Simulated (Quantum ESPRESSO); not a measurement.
# Zr (Zirconium): phonons by level of theory

Aim: how far do the phonons of Zr (Zirconium) hang on the functional and the potentials?

Program: Quantum ESPRESSO 7.5. Level of theory: DFT LDA, scalar-relativistic, plane waves, PseudoDojo norm-conserving pseudopotentials. Results are calculated unless marked as measured.

This is a report of a sequence of runs, with most program output left out.

## Step 1: The starting structure

The structure is hexagonal, space group P6_3/mmc (No. 194). The conventional cell has a = 3.232 Å, b = 3.232 Å, c = 5.147 Å, α = 90.00°, β = 90.00°, γ = 120.00°. Zr has 12 Zr at 3.18 to 3.23 Å nearest.

As a file:

```cif
data_structure
_symmetry_space_group_name_H-M 'P6_3/mmc'
_symmetry_Int_Tables_number 194
_cell_length_a 3.2320
_cell_length_b 3.2320
_cell_length_c 5.1470
_cell_angle_alpha 90.000
_cell_angle_beta 90.000
_cell_angle_gamma 120.000
_cell_volume 46.56
loop_
_atom_site_label
_atom_site_type_symbol
_atom_site_symmetry_multiplicity
_atom_site_Wyckoff_symbol
_atom_site_fract_x
_atom_site_fract_y
_atom_site_fract_z
_atom_site_occupancy
Zr1 Zr 2 c 0.33333 0.66667 0.25000 1
```

## Step 2: A first look

A cheap run with smearing and empty bands tells whether the crystal has a gap, which decides between fixed occupations and smearing later on.

The input, probe.in:

```
&CONTROL
  calculation = 'scf'
  prefix      = 'x'
  outdir      = './tmp'
  pseudo_dir  = './pseudo'
  tprnfor     = .true.
  tstress     = .true.
  verbosity   = 'high'
/
&SYSTEM
  ibrav       = 4
  celldm(1)   = 6.10759483
  celldm(3)   = 1.59251238
  nat         = 2
  ntyp        = 1
  ecutwfc     = 70.0
  occupations = 'smearing'
  smearing    = 'gaussian'
  degauss     = 0.01
/
&ELECTRONS
  conv_thr         = 1.0d-07
  mixing_beta      = 0.7
  electron_maxstep = 100
/
ATOMIC_SPECIES
 Zr     91.2240  Zr.upf
ATOMIC_POSITIONS crystal
 Zr     0.333333330   0.666666670   0.250000000
 Zr     0.666666670   0.333333330   0.750000000
K_POINTS automatic
 6 6 4 0 0 0
```

Started as:

```
$ OMP_NUM_THREADS=1 mpirun -n 4 pw.x -nk 4 -in probe.in > probe.out
```

The job ended after 4.3 s (4 MPI ranks of Arm Neoverse V1, shared host).

Numbers from this step:

* volume per atom: 23.28 Å³
* pressure: -6.176 GPa
* gap on the k-mesh: 0 eV

No gap opens on this mesh, so smearing is kept; the start stands at -6.2 GPa.

## Step 3: Relaxing the cell and atoms

The relaxation runs at a cutoff a fifth above that of the response, since stress converges more slowly with the basis than frequencies do. Forces and stress are brought to rest with tight thresholds.

The input, relax.in:

```
&CONTROL
  calculation   = 'vc-relax'
  prefix        = 'x'
  outdir        = './tmp'
  pseudo_dir    = './pseudo'
  tprnfor       = .true.
  tstress       = .true.
  forc_conv_thr = 2.0d-05
  etot_conv_thr = 1.0d-07
  nstep         = 40
/
&SYSTEM
  ibrav       = 4
  celldm(1)   = 6.10759483
  celldm(3)   = 1.59251238
  nat         = 2
  ntyp        = 1
  ecutwfc     = 84
  occupations = 'smearing'
  smearing    = 'mv'
  degauss     = 0.02
/
&ELECTRONS
  conv_thr         = 1.0d-11
  mixing_beta      = 0.7
  electron_maxstep = 100
/
&IONS
/
&CELL
  press_conv_thr = 0.2
/
ATOMIC_SPECIES
 Zr     91.2240  Zr.upf
ATOMIC_POSITIONS crystal
 Zr     0.333333330   0.666666670   0.250000000
 Zr     0.666666670   0.333333330   0.750000000
K_POINTS automatic
 15 15 8 0 0 0
```

Started as:

```
$ OMP_NUM_THREADS=1 mpirun -n 4 pw.x -nk 4 -in relax.in > relax.out
```

The job ended after 4.2 min (4 MPI ranks; 17 min of CPU time).

The steps of the relaxation:

| step | energy less that of the first step (eV) | largest force (eV/Å) | pressure (GPa) | volume (Å³) |
| --- | --- | --- | --- | --- |
| 1 | 0.0000 | 0.0000 | -6.07 | 46.56 |
| 2 | -0.0421 | 0.0000 | -3.31 | 45.13 |
| 3 | -0.0581 | 0.0000 | 0.28 | 43.53 |
| 4 | -0.0585 | 0.0000 | 0.03 | 43.63 |
| 5 | -0.0588 | 0.0000 | -0.13 | 43.68 |
| 6 | -0.0591 | 0.0000 | -0.14 | 43.66 |
| 7 | -0.0591 | 0.0000 | -0.05 | 43.62 |
| 8 | -0.0591 | 0.0000 | -0.01 | 43.60 |
| 9 | -0.0591 | 0.0000 | 0.00 | 43.60 |
| 10 | -0.0590 | 0.0000 | 0.00 | 43.60 |

| conventional cell, symmetrised | before | after | change |
| --- | --- | --- | --- |
| a (Å) | 3.232 | 3.147 | -2.6 % |
| b (Å) | 3.232 | 3.147 | -2.6 % |
| c (Å) | 5.147 | 5.082 | -1.3 % |
| volume (Å³/atom) | 23.28 | 21.80 | -6.4 % |

The relaxed structure:

```xyz
2
Lattice="3.1475 0.0000 0.0000 -1.5737 2.7258 0.0000 0.0000 0.0000 5.0818" Properties=species:S:1:pos:R:3 pbc="T T T"
Zr    0.0000    1.8172    1.2705
Zr    1.5737    0.9086    3.8114
```

The last row of the table of steps is pw.x's closing run on a basis chosen anew for the final cell, so its energy can jump.

Numbers from this step:

* volume per atom: 21.80 Å³
* pressure: -0.003000 GPa

The volume changes by -6.4 % from the cell with which this run began.

## Step 4: Ground state

Perturbation theory inherits every error of the wavefunctions, so the threshold is set near the limit of the arithmetic. Smearing stays on, as the first look found no gap above 0.3 eV.

The input, scf.in:

```
&CONTROL
  calculation = 'scf'
  prefix      = 'x'
  outdir      = './tmp'
  pseudo_dir  = './pseudo'
  tprnfor     = .true.
  tstress     = .true.
/
&SYSTEM
  ibrav       = 4
  celldm(1)   = 5.94787789
  celldm(3)   = 1.61457605
  nat         = 2
  ntyp        = 1
  ecutwfc     = 70.0
  occupations = 'smearing'
  smearing    = 'mv'
  degauss     = 0.02
/
&ELECTRONS
  conv_thr         = 1.0d-12
  mixing_beta      = 0.7
  electron_maxstep = 100
/
ATOMIC_SPECIES
 Zr     91.2240  Zr.upf
ATOMIC_POSITIONS crystal
 Zr     0.333333333   0.666666667   0.250000000
 Zr     0.666666667   0.333333333   0.750000000
K_POINTS automatic
 15 15 8 0 0 0
```

Started as:

```
$ OMP_NUM_THREADS=1 mpirun -n 4 pw.x -nk 4 -in scf.in > scf.out
```

Run time: 22 s. Hardware: 4 MPI ranks; 89 s of CPU time.

This step gave:

```yaml
pressure: 0 GPa
```

The cell stands at 0 GPa, close enough for phonons.

## Step 5: Zone-centre response

At q = 0 one unit cell holds all displacements; symmetry groups them into irreducible representations that are solved one by one. With smeared occupations no response to a homogeneous field can be asked.

The input, ph.in:

```
phonons
&INPUTPH
  prefix       = 'x'
  outdir       = './tmp'
  fildyn       = 'g.dyn'
  tr2_ph       = 1.0d-18
  alpha_mix(1) = 0.4
  nmix_ph      = 8
/
0.000000000000 0.000000000000 0.000000000000
```

Started as:

```
$ OMP_NUM_THREADS=1 mpirun -n 4 ph.x -nk 4 -in ph.in > ph.out
```

Wall time 5.2 min (4 MPI ranks).

Numbers from this step:

```yaml
largest_acoustic_frequency_at_the_zone_centre_before_the_sum_rule: 1.05 cm⁻¹
highest_optical_zone_centre_mode_no_lo_to_term: 169.6 cm⁻¹
lowest_optical_zone_centre_mode: 63.39 cm⁻¹
```

The acoustic modes at Γ come out as far as 1.1 cm⁻¹ from zero, where they should vanish, a small numerical error.

## Step 6: Modes with the sum rule

A rigid shift of the crystal must cost nothing, but grids and finite bases break this; the acoustic sum rule is imposed before the matrix is diagonalised again.

The input, dynmat.in:

```
&INPUT
  fildyn = 'g.dyn'
  asr    = 'crystal'
  fileig = 'dynmat.eig'
/
```

Started as:

```
$ dynmat.x -in dynmat.in > dynmat.out
```

It took 0.45 s on 1 thread.

Unit eigenvectors of the mass-weighted matrix after the sum rule; no LO-TO term. Modes at Γ:

| mode | frequency (cm⁻¹) | symmetry |
| --- | --- | --- |
| 1 | 0.0 | acoustic |
| 2 | 0.0 | acoustic |
| 3 | 0.0 | acoustic |
| 4 | 63.4 | E2g |
| 5 | 63.4 | E2g |
| 6 | 169.6 | B1g |

Displacements in mode 5 (63.4 cm⁻¹), the largest set to 1:
```
Zr1  0.00  1.00  0.00
Zr2  0.00 -1.00  0.00
```

Displacements in mode 6 (169.6 cm⁻¹), the largest set to 1:
```
Zr1  0.00  0.00  1.00
Zr2  0.00  0.00 -1.00
```

The rule moves no optical mode by more than 0.1 cm⁻¹.

## Step 7: Relaxation, PBE, PseudoDojo NC

Each level has its own equilibrium cell, and frequencies belong to that cell.

The potential files change with the level, under the same file names as before.

This step: DFT PBE, scalar-relativistic, plane waves, PseudoDojo norm-conserving pseudopotentials (Quantum ESPRESSO 7.5).

relax.in, as its differences from that of step 3:

```diff
@@ -13,7 +13,7 @@
   ibrav       = 4
-  celldm(1)   = 6.10759483
-  celldm(3)   = 1.59251238
+  celldm(1)   = 5.94787789
+  celldm(3)   = 1.61457605
   nat         = 2
   ntyp        = 1
-  ecutwfc     = 84
+  ecutwfc     = 79
   occupations = 'smearing'
@@ -35,4 +35,4 @@
 ATOMIC_POSITIONS crystal
- Zr     0.333333330   0.666666670   0.250000000
- Zr     0.666666670   0.333333330   0.750000000
+ Zr     0.333333333   0.666666667   0.250000000
+ Zr     0.666666667   0.333333333   0.750000000
 K_POINTS automatic
```

Started as:

```
$ OMP_NUM_THREADS=1 mpirun -n 4 pw.x -nk 4 -in relax.in > relax.out
```

Elapsed: 4 min, on 4 MPI ranks.

The steps of the relaxation:

| step | energy less that of the first step (eV) | largest force (eV/Å) | pressure (GPa) | volume (Å³) |
| --- | --- | --- | --- | --- |
| 1 | 0.0000 | 0.0000 | 7.38 | 43.60 |
| 2 | -0.0546 | 0.0000 | 3.25 | 45.26 |
| 3 | -0.0699 | 0.0000 | 0.22 | 46.67 |
| 4 | -0.0701 | 0.0000 | -0.02 | 46.79 |
| 5 | -0.0704 | 0.0000 | -0.14 | 46.86 |
| 6 | -0.0705 | 0.0000 | -0.12 | 46.86 |
| 7 | -0.0705 | 0.0000 | -0.04 | 46.82 |
| 8 | -0.0705 | 0.0000 | 0.00 | 46.80 |
| 9 | -0.0705 | 0.0000 | 0.00 | 46.80 |
| 10 | -0.0707 | 0.0000 | 0.00 | 46.80 |

| conventional cell, symmetrised | before | after | change |
| --- | --- | --- | --- |
| a (Å) | 3.147 | 3.234 | +2.7 % |
| b (Å) | 3.147 | 3.234 | +2.7 % |
| c (Å) | 5.082 | 5.167 | +1.7 % |
| volume (Å³/atom) | 21.80 | 23.40 | +7.3 % |

Final coordinates:

```
Zr
1.0
     3.23403    0.00000    0.00000
    -1.61702    2.80076    0.00000
     0.00000    0.00000    5.16673
Zr
2
Direct
  0.33333 0.66667 0.25000
  0.66667 0.33333 0.75000
```

This step gave:

| Property | Result |
| --- | --- |
| volume per atom | 23.40 Å³ |
| pressure | -0.002667 GPa |

The volume changes by +7.3 % from the cell with which this run began.

## Step 8: Self-consistent run for the response, PBE, PseudoDojo NC

scf.in, as its differences from that of step 4:

```diff
@@ -10,7 +10,7 @@
   ibrav       = 4
-  celldm(1)   = 5.94787789
-  celldm(3)   = 1.61457605
+  celldm(1)   = 6.11143826
+  celldm(3)   = 1.5976105
   nat         = 2
   ntyp        = 1
-  ecutwfc     = 70.0
+  ecutwfc     = 66.0
   occupations = 'smearing'
```

Started as:

```
$ OMP_NUM_THREADS=1 mpirun -n 4 pw.x -nk 4 -in scf.in > scf.out
```

The job ended after 24 s (4 MPI ranks).

Read from the output:

```
pressure : -0.015 GPa
```

## Step 9: Linear response at Γ, PBE, PseudoDojo NC

It starts from a fresh copy of the ground state of step 8.

ph.in is that of step 5.

Started as:

```
$ OMP_NUM_THREADS=1 mpirun -n 4 ph.x -nk 4 -in ph.in > ph.out
```

The job ended after 5.9 min (4 MPI ranks; 24 min of CPU time).

This step gave:

```yaml
largest_acoustic_frequency_at_the_zone_centre_before_the_sum_rule: 0.58 cm⁻¹
highest_optical_zone_centre_mode_no_lo_to_term: 152.1 cm⁻¹
lowest_optical_zone_centre_mode: 78.26 cm⁻¹
```

The acoustic modes at Γ come out as far as 0.6 cm⁻¹ from zero, where they should vanish, a small numerical error.

## Step 10: Zone-centre analysis, PBE, PseudoDojo NC

dynmat.in is that of step 6.

Started as:

```
$ dynmat.x -in dynmat.in > dynmat.out
```

Wall time 0.45 s (1 thread).

Unit eigenvectors of the mass-weighted matrix after the sum rule; no LO-TO term. Modes at Γ:

| mode | frequency (cm⁻¹) | symmetry |
| --- | --- | --- |
| 1 | 0.0 | acoustic |
| 2 | 0.0 | acoustic |
| 3 | 0.0 | acoustic |
| 4 | 78.3 | E2g |
| 5 | 78.3 | E2g |
| 6 | 152.1 | B1g |

Displacements in mode 4 (78.3 cm⁻¹), the largest set to 1:
```
Zr1 -0.26  1.00  0.00
Zr2  0.26 -1.00  0.00
```

Displacements in mode 6 (152.1 cm⁻¹), the largest set to 1:
```
Zr1  0.00  0.00  1.00
Zr2  0.00  0.00 -1.00
```

With PBE and PseudoDojo NC the highest optical mode lies at 152 cm⁻¹, -10.4 % from the first level, in a cell 7.3 % larger.

## Step 11: A frozen mode, PBE, PseudoDojo NC

The atoms are moved along one mode, by 0.015 Å at most in any Cartesian component, and the restoring forces give its frequency without the response code: a check of the response kernel of this functional.

The input, frozen.in:

```
&CONTROL
  calculation = 'scf'
  prefix      = 'x'
  outdir      = './tmp'
  pseudo_dir  = './pseudo'
  tprnfor     = .true.
/
&SYSTEM
  ibrav       = 4
  celldm(1)   = 6.11143826
  celldm(3)   = 1.5976105
  nat         = 2
  ntyp        = 1
  ecutwfc     = 66.0
  occupations = 'smearing'
  smearing    = 'mv'
  degauss     = 0.02
/
&ELECTRONS
  conv_thr         = 1.0d-11
  mixing_beta      = 0.7
  electron_maxstep = 100
/
ATOMIC_SPECIES
 Zr     91.2240  Zr.upf
ATOMIC_POSITIONS crystal
 Zr     0.333333333   0.666666667   0.252903192
 Zr     0.666666667   0.333333333   0.747096808
K_POINTS automatic
 15 15 8 0 0 0
```

Started as:

```
$ OMP_NUM_THREADS=1 mpirun -n 4 pw.x -nk 4 -in frozen.in > frozen.out
```

Elapsed: 32 s, on 4 MPI ranks; 2.1 min of CPU time.

This step gave:

```yaml
frequency_from_the_forces: 153.1 cm⁻¹
frequency_from_linear_response: 152.1 cm⁻¹
```

The forces give 153.1 cm⁻¹ against 152.1 cm⁻¹ from linear response after the sum rule.

## Step 12: Check by a frozen phonon, PBE, PseudoDojo NC

frozen.in, as its differences from that of step 11:

```diff
@@ -26,4 +26,4 @@
 ATOMIC_POSITIONS crystal
- Zr     0.333333333   0.666666667   0.252903192
- Zr     0.666666667   0.333333333   0.747096808
+ Zr     0.334798247   0.672022364   0.250000000
+ Zr     0.665201753   0.327977636   0.750000000
 K_POINTS automatic
```

The job ended after 81 s (4 MPI ranks; 5.4 min of CPU time).

Read from the output:

| Item | Value |
| --- | --- |
| frequency from the forces | 78.5 cm⁻¹ |
| frequency from linear response | 78.3 cm⁻¹ |

The forces give 78.5 cm⁻¹ against 78.3 cm⁻¹ from linear response after the sum rule.

## Step 13: Relaxation, PBEsol, PseudoDojo NC

The potential files change with the level, under the same file names as before.

This step: DFT PBEsol, scalar-relativistic, plane waves, PseudoDojo norm-conserving pseudopotentials (Quantum ESPRESSO 7.5).

relax.in is that of step 7.

Started as:

```
$ OMP_NUM_THREADS=1 mpirun -n 4 pw.x -nk 4 -in relax.in > relax.out
```

It took 3.7 min on 4 MPI ranks; 15 min of CPU time.

The steps of the relaxation:

| step | energy less that of the first step (eV) | largest force (eV/Å) | pressure (GPa) | volume (Å³) |
| --- | --- | --- | --- | --- |
| 1 | 0.0000 | 0.0000 | 3.12 | 43.60 |
| 2 | -0.0099 | 0.0000 | 1.44 | 44.30 |
| 3 | -0.0129 | 0.0000 | 0.04 | 44.92 |
| 4 | -0.0129 | 0.0000 | -0.02 | 44.95 |
| 5 | -0.0130 | 0.0000 | -0.04 | 44.96 |
| 6 | -0.0130 | 0.0000 | -0.03 | 44.96 |
| 7 | -0.0131 | 0.0000 | -0.01 | 44.96 |
| 8 | -0.0131 | 0.0000 | 0.00 | 44.95 |
| 9 | -0.0132 | 0.0000 | -0.01 | 44.95 |

| conventional cell, symmetrised | before | after | change |
| --- | --- | --- | --- |
| a (Å) | 3.147 | 3.187 | +1.2 % |
| b (Å) | 3.147 | 3.187 | +1.2 % |
| c (Å) | 5.082 | 5.112 | +0.6 % |
| volume (Å³/atom) | 21.80 | 22.48 | +3.1 % |

The relaxed structure:

```
CELL_PARAMETERS angstrom
3.18664 0.00000 0.00000
-1.59332 2.75971 0.00000
0.00000 0.00000 5.11171
ATOMIC_POSITIONS crystal
Zr 0.33333 0.66667 0.25000
Zr 0.66667 0.33333 0.75000
```

Numbers from this step:

```
volume per atom : 22.48 Å³
pressure        : -0.004667 GPa
```

The volume changes by +3.1 % from the cell with which this run began.

## Step 14: Self-consistent run for the response, PBEsol, PseudoDojo NC

scf.in, as its differences from that of step 8:

```diff
@@ -10,4 +10,4 @@
   ibrav       = 4
-  celldm(1)   = 6.11143826
-  celldm(3)   = 1.5976105
+  celldm(1)   = 6.02186913
+  celldm(3)   = 1.60410842
   nat         = 2
```

Started as:

```
$ OMP_NUM_THREADS=1 mpirun -n 4 pw.x -nk 4 -in scf.in > scf.out
```

It took 21 s on 4 MPI ranks.

Numbers from this step:

- pressure: -0.01867 GPa

## Step 15: Linear response at Γ, PBEsol, PseudoDojo NC

It starts from a fresh copy of the ground state of step 14.

ph.in is that of step 9.

Started as:

```
$ OMP_NUM_THREADS=1 mpirun -n 4 ph.x -nk 4 -in ph.in > ph.out
```

Wall time 5.2 min (4 MPI ranks).

Read from the output:

- largest acoustic frequency at the zone centre before the sum rule: 0.69 cm⁻¹
- highest optical zone-centre mode (no LO-TO term): 162.6 cm⁻¹
- lowest optical zone-centre mode: 71.73 cm⁻¹

The acoustic modes at Γ come out as far as 0.7 cm⁻¹ from zero, where they should vanish, a small numerical error.

## Step 16: Zone-centre analysis, PBEsol, PseudoDojo NC

dynmat.in is that of step 10.

Started as:

```
$ dynmat.x -in dynmat.in > dynmat.out
```

Elapsed: 0.45 s, on 1 thread.

Unit eigenvectors of the mass-weighted matrix after the sum rule; no LO-TO term. Modes at Γ:

| mode | frequency (cm⁻¹) | symmetry |
| --- | --- | --- |
| 1 | 0.0 | acoustic |
| 2 | 0.0 | acoustic |
| 3 | 0.0 | acoustic |
| 4 | 71.7 | E2g |
| 5 | 71.7 | E2g |
| 6 | 162.6 | B1g |

With PBEsol and PseudoDojo NC the highest optical mode lies at 163 cm⁻¹, -4.1 % from the first level, in a cell 3.1 % larger.

## Step 17: A frozen mode, PBEsol, PseudoDojo NC

frozen.in, as its differences from that of step 12:

```diff
@@ -9,4 +9,4 @@
   ibrav       = 4
-  celldm(1)   = 6.11143826
-  celldm(3)   = 1.5976105
+  celldm(1)   = 6.02186913
+  celldm(3)   = 1.60410842
   nat         = 2
@@ -26,4 +26,4 @@
 ATOMIC_POSITIONS crystal
- Zr     0.334798247   0.672022364   0.250000000
- Zr     0.665201753   0.327977636   0.750000000
+ Zr     0.333333333   0.666666667   0.252934439
+ Zr     0.666666667   0.333333333   0.747065561
 K_POINTS automatic
```

Started as:

```
$ OMP_NUM_THREADS=1 mpirun -n 4 pw.x -nk 4 -in frozen.in > frozen.out
```

Wall time 31 s (4 MPI ranks); 2.1 min of CPU time.

Read from the output:

| Quantity | Value |
| --- | --- |
| frequency from the forces | 163.7 cm⁻¹ |
| frequency from linear response | 162.6 cm⁻¹ |

The forces give 163.7 cm⁻¹ against 162.6 cm⁻¹ from linear response after the sum rule.

## Step 18: Check by a frozen phonon, PBEsol, PseudoDojo NC

frozen.in, as its differences from that of step 17:

```diff
@@ -26,4 +26,4 @@
 ATOMIC_POSITIONS crystal
- Zr     0.333333333   0.666666667   0.252934439
- Zr     0.666666667   0.333333333   0.747065561
+ Zr     0.337404985   0.665395653   0.250000000
+ Zr     0.662595015   0.334604347   0.750000000
 K_POINTS automatic
```

The job ended after 76 s (4 MPI ranks).

This step gave:

```
frequency from the forces      : 71.9 cm⁻¹
frequency from linear response : 71.7 cm⁻¹
```

The forces give 71.9 cm⁻¹ against 71.7 cm⁻¹ from linear response after the sum rule.

## Step 19: All levels side by side

Crystal sum rule. Levels:

| functional | potentials | ecutwfc (Ry) | k mesh | volume (Å³/atom) | pressure (GPa) | gap (eV) | optical mode 1 (cm⁻¹) | optical mode 2 (cm⁻¹) | optical mode 3 (cm⁻¹) | mean ε∞ | CPU time (s) |
| --- | --- | --- | --- | --- | --- | --- | --- | --- | --- | --- | --- |
| LDA | PseudoDojo norm-conserving | 70 | 15x15x8 | 21.8 | 0 | 0 | 63.39 | 63.39 | 169.6 | – | 1333 |
| PBE | PseudoDojo norm-conserving | 66 | 15x15x8 | 23.4 | -0.01 | 0 | 78.26 | 78.26 | 152.1 | – | 1516 |
| PBEsol | PseudoDojo norm-conserving | 66 | 15x15x8 | 22.48 | -0.02 | 0 | 71.73 | 71.73 | 162.6 | – | 1332 |

## Step 20: Summary of results

| Property | Result |
| --- | --- |
| space group after relaxation | P6_3/mmc |
| volume per atom | 21.8 Å³ |
| highest optical zone-centre mode (no LO-TO term) | 169.6 cm⁻¹ |
| lowest optical zone-centre mode | 63.4 cm⁻¹ |
| imaginary optical modes at the zone centre, first level (no q mesh in this session) | none |
| highest listed optical mode, LDA with PseudoDojo NC | 169.6 cm⁻¹ |
| highest listed optical mode, PBE with PseudoDojo NC | 152.1 cm⁻¹ |
| highest listed optical mode, PBEsol with PseudoDojo NC | 162.6 cm⁻¹ |

**Reading.** Counted from their means, the levels span 7.1 % in volume and 10.9 % in the highest listed mode. Levels with a larger cell give a softer mode. At the LDA level the optical modes of Zr (Zirconium) at the zone centre run from 63 to 170 cm⁻¹. These are harmonic frequencies at zero temperature: anharmonic shifts and linewidths and thermal expansion are left out. In a metal the frequencies hang on the k mesh and the smearing, most of all near Kohn anomalies.

[Host names and launcher messages were left out of these logs when they were recorded.]

[Logs are printed without paths, hosts, clocks, repeated set-up lines and the standing remarks that a program may print on its own settings, such as how far it seeks lower states.]

[Hosts, paths, dates, database ids (printed as entryN), source tags and the programs' standing remarks are cut or masked in the printed files.]
